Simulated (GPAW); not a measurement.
# CsI (Fm-3m): the I K absorption edge, part 3 of 3

Aim: the near-edge shape at the I K edge of CsI (Fm-3m), and what the core hole does to it.

GPAW 26.7.0; X-ray absorption from dipole matrix elements to empty bands, plane-wave PAW LDA.

So far. Step 3 (Spectrum without a core hole, I atom 2): Main maxima below 27 eV (height): 25.2 eV (1.15). A K edge sees empty p states on the absorber. Step 5 (Spectrum with FCH, I atom 2): Main maxima below 27 eV (height): 24.0 eV (1.21). 

### Step 8. Spectrum with FCH, I atom 2

Another set-up is tried: smearing (eV) to 1.5.

File xas.py:

```python
import numpy as np
from ase import Atoms
from ase.parallel import parprint, paropen
from gpaw import GPAW, PW, FermiDirac, Mixer, MixerDif, setup_paths
from gpaw.test import gen
setup_paths.insert(0, '.')
gen('I', name='fch1s', xcname='LDA', corehole=(1, 0, 1), write_xml=True)
from gpaw.mpi import world
world.barrier()

atoms = Atoms('CsI',
    cell=[[0, 3.90508125, 3.90508125],
     [3.90508125, 0, 3.90508125],
     [3.90508125, 3.90508125, 0]],
    scaled_positions=[[0, 0, 0],
     [0.5, 0.5, 0.5]],
    pbc=True)
atoms.calc = calc = GPAW(legacy_gpaw=True, mode=PW(430, force_complex_dtype=True), xc='LDA', setups={1: 'fch1s'},
    kpts={'size': (4, 4, 4), 'gamma': True}, occupations=FermiDirac(1.5),
    charge=0, mixer=Mixer(0.1, 5, 50), maxiter=150,
    convergence={'density': 0.0001, 'eigenstates': 1e-6}, txt='scf.txt')
energy = atoms.get_potential_energy() + calc.get_reference_energy()
ef = calc.get_fermi_level()
out = dict(energy=energy, fermi=ef, forces=atoms.get_forces().tolist())
parprint(f'all-electron energy {energy:.4f} eV, Fermi level {ef:.4f} eV')
ev = np.array([[calc.get_eigenvalues(k, s) for k in range(len(calc.get_ibz_k_points()))] for s in range(calc.get_number_of_spins())])
out['homo'], out['lumo'], out['counts'] = ev[ev < ef].max(), ev[ev > ef].min(), sorted(set((ev < ef).sum((0, 2)).tolist()))
out['filled'] = (ev[:, 0] < ef).sum(1).tolist()

from ase.units import Ha
from gpaw.xas import dipole_matrix_elements
nb = int(calc.get_number_of_electrons() / 2) + 74
top, nb = nb, nb + 8 + nb // 12
nscf = calc.fixed_density(kpts={'size': (3, 3, 3), 'gamma': True}, nbands=nb,
    convergence={'bands': top, 'eigenstates': 1e-5}, maxiter=60, txt='nscf.txt')
cell = atoms.cell.array
ops = [cell.T @ U.T @ np.linalg.inv(cell.T) for U in nscf.wfs.kd.symmetry.op_scc]
filled = [8]  # bands filled in the ground state, by spin
E = np.arange(-6, 34, 0.1)
fwhm = np.interp(E, [4, 25], [10.6, 10.6])
Y, X, zero, highest = 0, 0, 1e9, 1e9
for spin in range(nscf.get_number_of_spins()):
    wfs = nscf.wfs
    A = dipole_matrix_elements(wfs.setups[1])
    eps = np.zeros((wfs.kd.nibzkpts, nb))
    d = np.zeros((3, A.shape[1], wfs.kd.nibzkpts, nb), complex)
    for kpt in wfs.kpt_u:
        if kpt.s == spin and 1 in kpt.P_ani:
            eps[kpt.k] = kpt.eps_n * Ha
            d[:, :, kpt.k] = (kpt.weight * wfs.nspins / 2) ** 0.5 * np.inner(A, kpt.P_ani[1])
    world.sum(eps)
    world.sum(d)
    T = np.einsum('amkn,bmkn->abkn', d, d.conj()).real
    T = sum(np.einsum('ai,ijkn,bj->abkn', R, T, R) for R in ops) / len(ops)
    empty = np.ones_like(eps, bool) & (np.arange(nb) >= filled[spin])
    zero, highest = min(zero, eps[empty].min()), min(highest, eps[:, top - 1].min())
    lines = [(eps, T, empty)] if spin == 0 else lines + [(eps, T, empty)]
for eps, T, empty in lines:
    f = np.einsum('aakn->akn', T).reshape(3, -1)
    x = eps.ravel() - zero
    w = np.interp(x, E, fwhm) / 2.35482
    g = np.exp(-0.5 * ((E[:, None] - x) / w) ** 2) / (w * (2 * np.pi) ** 0.5)
    Y = Y + (f * empty.ravel()) @ g.T
    X = X + (f * ~empty.ravel()) @ g.T
out.update(E=E.round(2).tolist(), xas=Y.tolist(), xes=X.tolist(), zero=zero, valid=highest - zero, nk=len(eps), nb=nb)
for i in range(0, len(E), 10):
    parprint(f'{E[i]:7.2f}', *(f'{v:10.3e}' for v in Y[:, i]))
import json
with paropen('out.json', 'w') as f:
    json.dump(out, f)
```

Run with:

```
$ OMP_NUM_THREADS=1 mpirun -n 2 gpaw python xas.py
```

Numbers of over 12 decimals in the logs are rounded to 6 here.

The program printed:

```text
Input parameters:
  convergence: {density: 0.0001,
                eigenstates: 1e-06}
  kpts: {gamma: True,
         size: (4, 4, 4)}
  maxiter: 150
  mixer: {backend: pulay,
          beta: 0.1,
          method: separate,
          nmaxold: 5,
          weight: 50}
  mode: {ecut: 430.0,
         force_complex_dtype: True,
         name: pw}
  occupations: {fixmagmom: False,
                name: fermi-dirac,
[...]
*p    :     0.367837
*d    :     0.000000
--------------------------------

Diagonalizing with gridspacing h=0.050

state   all-electron     PAW
-------------------------------
5s:      -1.064829    -1.065317
5p:      -0.632163    -0.632599
*d:                   -0.158254
*f:                   -0.020468
-------------------------------
all-electron energy -371792.3349 eV, Fermi level 2.6961 eV
[...]
32.00  1.109e-08  1.109e-08  1.109e-08
  33.00  1.096e-08  1.096e-08  1.096e-08
[key lines of the parts left out:]
Converged after 34 iterations.
Dipole moment: (-0.000000, -0.000000, -0.000000) |e|*Ang
Free energy:    -19.190804
Fermi level: 2.69614
```

It took 15 s on 2 MPI ranks of Arm Neoverse V2, shared host; peak memory 0.2 GiB; 30 s of CPU time.

The run finished. A setting was moved off its sound value on purpose, so it serves as a test and not as the result.

The fault put into the input: the smearing is far too wide.

This run also has another mesh (3×3×3 against 4×4×4), so the 1 % r.m.s. difference can't be laid on the changed setting alone. The highest intensity below 24 eV stays at 23.8 eV.

| E (eV) | first run | this run |
| --- | --- | --- |
| -2.0 | 0.28 | 0.27 |
| -0.5 | 0.41 | 0.41 |
| 1.0 | 0.56 | 0.55 |
| 2.5 | 0.71 | 0.70 |
| 4.0 | 0.85 | 0.84 |
| 5.5 | 0.95 | 0.94 |
| 7.0 | 1.02 | 1.02 |
| 8.5 | 1.06 | 1.06 |
| 10.0 | 1.09 | 1.09 |
| 11.5 | 1.10 | 1.10 |
| 13.0 | 1.11 | 1.12 |
| 14.5 | 1.12 | 1.13 |
| 16.0 | 1.14 | 1.14 |
| 17.5 | 1.15 | 1.16 |
| 19.0 | 1.17 | 1.18 |
| 20.5 | 1.18 | 1.20 |
| 22.0 | 1.20 | 1.21 |
| 23.5 | 1.21 | 1.21 |
| 25.0 | 1.20 | 1.22 |
| 26.5 | 1.19 | 1.21 |
| 28.0 | 1.17 | 1.19 |
| 29.5 | 1.15 | 1.17 |
| 31.0 | 1.13 | 1.14 |

### Step 9. With and without the hole

Both curves are counted from their own zero, so only the shift of weight within the empty states shows.

| E (eV) | no hole | FCH |
| --- | --- | --- |
| -2.0 | 0.31 | 0.28 |
| -1.0 | 0.40 | 0.37 |
| 0.0 | 0.51 | 0.46 |
| 1.0 | 0.61 | 0.56 |
| 2.0 | 0.72 | 0.66 |
| 3.0 | 0.82 | 0.76 |
| 4.0 | 0.90 | 0.85 |
| 5.0 | 0.97 | 0.92 |
| 6.0 | 1.02 | 0.98 |
| 7.0 | 1.05 | 1.02 |
| 8.0 | 1.08 | 1.05 |
| 9.0 | 1.09 | 1.07 |
| 10.0 | 1.09 | 1.09 |
| 11.0 | 1.09 | 1.10 |
| 12.0 | 1.09 | 1.11 |
| 13.0 | 1.09 | 1.11 |
| 14.0 | 1.09 | 1.12 |
| 15.0 | 1.08 | 1.13 |
| 16.0 | 1.08 | 1.14 |
| 17.0 | 1.09 | 1.15 |
| 18.0 | 1.09 | 1.16 |
| 19.0 | 1.10 | 1.17 |
| 20.0 | 1.11 | 1.18 |
| 21.0 | 1.12 | 1.19 |
| 22.0 | 1.13 | 1.20 |
| 23.0 | 1.14 | 1.20 |
| 24.0 | 1.14 | 1.21 |
| 25.0 | 1.15 | 1.20 |
| 26.0 | 1.14 | 1.20 |
| 27.0 | 1.14 | 1.19 |
| 28.0 | 1.13 | 1.17 |
| 29.0 | 1.12 | 1.16 |
| 30.0 | 1.10 | 1.15 |
| 31.0 | 1.09 | 1.13 |
| 32.0 | 1.07 | 1.12 |

With each curve scaled to its own mean, the area from −2 to 6 eV with the hole is 5.2 against 5.6, and the centre of weight from −1 to 20 eV moves by +0.3 eV (first and strongest maxima below 20 eV: no clear maximum without the hole, no clear maximum with it), a small effect on these measures.

### Step 10. What came out

```json
{
  "absorber and edge": "I K, atom 2 of the ground-state input (counted from 1)",
  "surroundings": "6 Cs at 3.91 Å (octahedral, site symmetry m-3m)",
  "highest intensity below 24 eV": "23.8 eV above the zero, height 1.21"
}
```

The I K edge of atom 2, with 6 Cs at 3.91 Å (octahedral, site symmetry m-3m), has its main maxima at 24.0 eV (1.21) above the zero (Gaussian full width 10.6 eV). With each curve scaled to its own mean, the area from −2 to 6 eV with the hole is 5.2 against 5.6, and the centre of weight from −1 to 20 eV moves by +0.3 eV (first and strongest maxima below 20 eV: no clear maximum without the hole, no clear maximum with it), a small effect on these measures. The script folds with a Gaussian, whereas the core hole's own line is a Lorentzian, so the onset is too steep and the first peak too high. The holes are only 5.5 Å apart, so the shape is probably not converged with cell size; no larger cell was run here. Lifetime broadening is put in by hand, and intensities beyond about 20 eV depend on it and on the partial waves. The structure is a computed Materials Project entry and may be a hypothetical form.

[Banner, clock and machine lines of the logs are left out without a mark of their own.]

[Logs are printed without paths, hosts, clocks, repeated set-up lines and the standing remarks that a program may print on its own settings, such as how far it seeks lower states.]

[Hosts, paths, dates, database ids (printed as entryN), source tags and the programs' standing remarks are cut or masked in the printed files.]

[Lists of maxima count a maximum above −3 eV only where it reaches 4 % of the highest in the window and stands out from its surroundings by 2 % of it (1.5 % where it reaches 55 %); shoulders and weaker maxima are passed over, and of the rest the first, up to two pre-edge ones and the few strongest are named.]
